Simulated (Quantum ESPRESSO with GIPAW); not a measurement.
# 15N shielding of AlN under strain

GIPAW runs (PBEsol, plane-wave PAW from pslibrary 1.0.0 recipes, cutoffs 55 and 340 Ry, one 8×8×8 mesh for all shielding runs; Quantum ESPRESSO with GIPAW, a patched development version; no spin-orbit coupling, no macroscopic shape term) on AlN, space group Fm-3m before straining. The cell below is strained equally along all axes, and the atoms keep their fractional coordinates.

```xyz
2
Lattice="0.0000 1.9780 1.9780 1.9780 0.0000 1.9780 1.9780 1.9780 0.0000" Properties=species:S:1:pos:R:3 pbc="T T T"
Al    0.0000    0.0000    0.0000
N     1.9780    1.9780    1.9780
```

The cell is an entry of the Crystallography Open Database; it need not be the form that is stable at ambient conditions.

The bonds are those of N (atom 2; bound to Al6). One row is withheld.

| strain (%) | mean bond (Å) | σ_iso Al (ppm) | σ_iso N (ppm) |
| --- | --- | --- | --- |
| -2 | 1.9384 | 563.10 | 143.94 |
| -1.5 | 1.9483 | 563.09 | 141.37 |
| -1 | 1.9582 | 563.07 | 138.68 |
| 0 | 1.9780 | 562.99 | 132.93 |
| +0.5 | 1.9879 | ? | ? |
| +1 | 1.9978 | 562.87 | 126.66 |
| +2 | 2.0176 | 562.70 | 119.83 |

**Task.** Fit σ_iso of N against strain, judge whether a straight line is enough, and predict the withheld row at +0.5 %.

1. With n = 6: Σx = -1.500, Σy = 803.41, Σx² = 12.2500, Σxy = -272.295.

2. Slope b = (nΣxy − ΣxΣy)/(nΣx² − (Σx)²) = -6.02 ppm per %, intercept a = (Σy − bΣx)/n = 132.40 ppm.

3. Residuals (run less line), in the order of the table: -0.49, -0.05, +0.27, +0.53, +0.28, -0.54 ppm. They bend in one sense; the largest is 2.2 % of the range of σ, so a quadratic term is needed: σ = 132.93 − 6.023 x − 0.262 x², with residuals of 0.01 ppm or less.

4. At +0.5 % (inside the fitted range) the line gives 129.39 ppm and the parabola 129.85 ppm.

5. The run gives:

| strain (%) | mean bond (Å) | σ_iso Al (ppm) | σ_iso N (ppm) |
| --- | --- | --- | --- |
| +0.5 | 1.9879 | 562.94 | 129.86 |

Prediction less run: the line misses by -0.47 ppm, the parabola by -0.01 ppm. By the parabola, a strain of +1 % changes σ of N by -6.28 ppm and one of −1 % by +5.76 ppm; the mean slope is -6.02 ppm per %, or 3.0 ppm for 0.01 Å of mean bond length. The shift moves the opposite way, scaled by the slope of a reference line. Over the table σ of Al goes from 563.10 to 562.70 ppm. Zero strain is the database's lattice, not this functional's rest cell, and neither cutoff nor mesh was tested for the slopes. The omitted shape term, common to all sites, changes with strain too. This build of gipaw.x prints that it is not audited and that its numbers are no references by themselves.

Wall times in the study that this comes from, which may hold more runs than are used here (PBEsol, AlN, 2 atoms, k-mesh 8×8×8, cutoff 55 Ry), all on 4 MPI ranks of Arm Neoverse V2, shared host:

| program | run | runs | wall time |
| --- | --- | --- | --- |
| Quantum ESPRESSO's pw.x | SCF | 7 | 3.1 to 4.8 s each |
| Quantum ESPRESSO's gipaw.x | NMR shieldings | 7 | 8.6 to 11 s each |

Each time is that of one step. Some steps read the files of earlier runs, which need not all be listed here.

[Banner, clock, file and message-heading lines were taken out of the pw.x and gipaw.x logs.]

[Logs are printed without paths, hosts, clocks, repeated set-up lines and the standing remarks that a program may print on its own settings, such as how far it seeks lower states.]

[Hosts, paths, dates, database ids (printed as entryN), source tags and the programs' standing remarks are cut or masked in the printed files.]

[This study's Quantum ESPRESSO runs used a patched development version (8.0dev).]
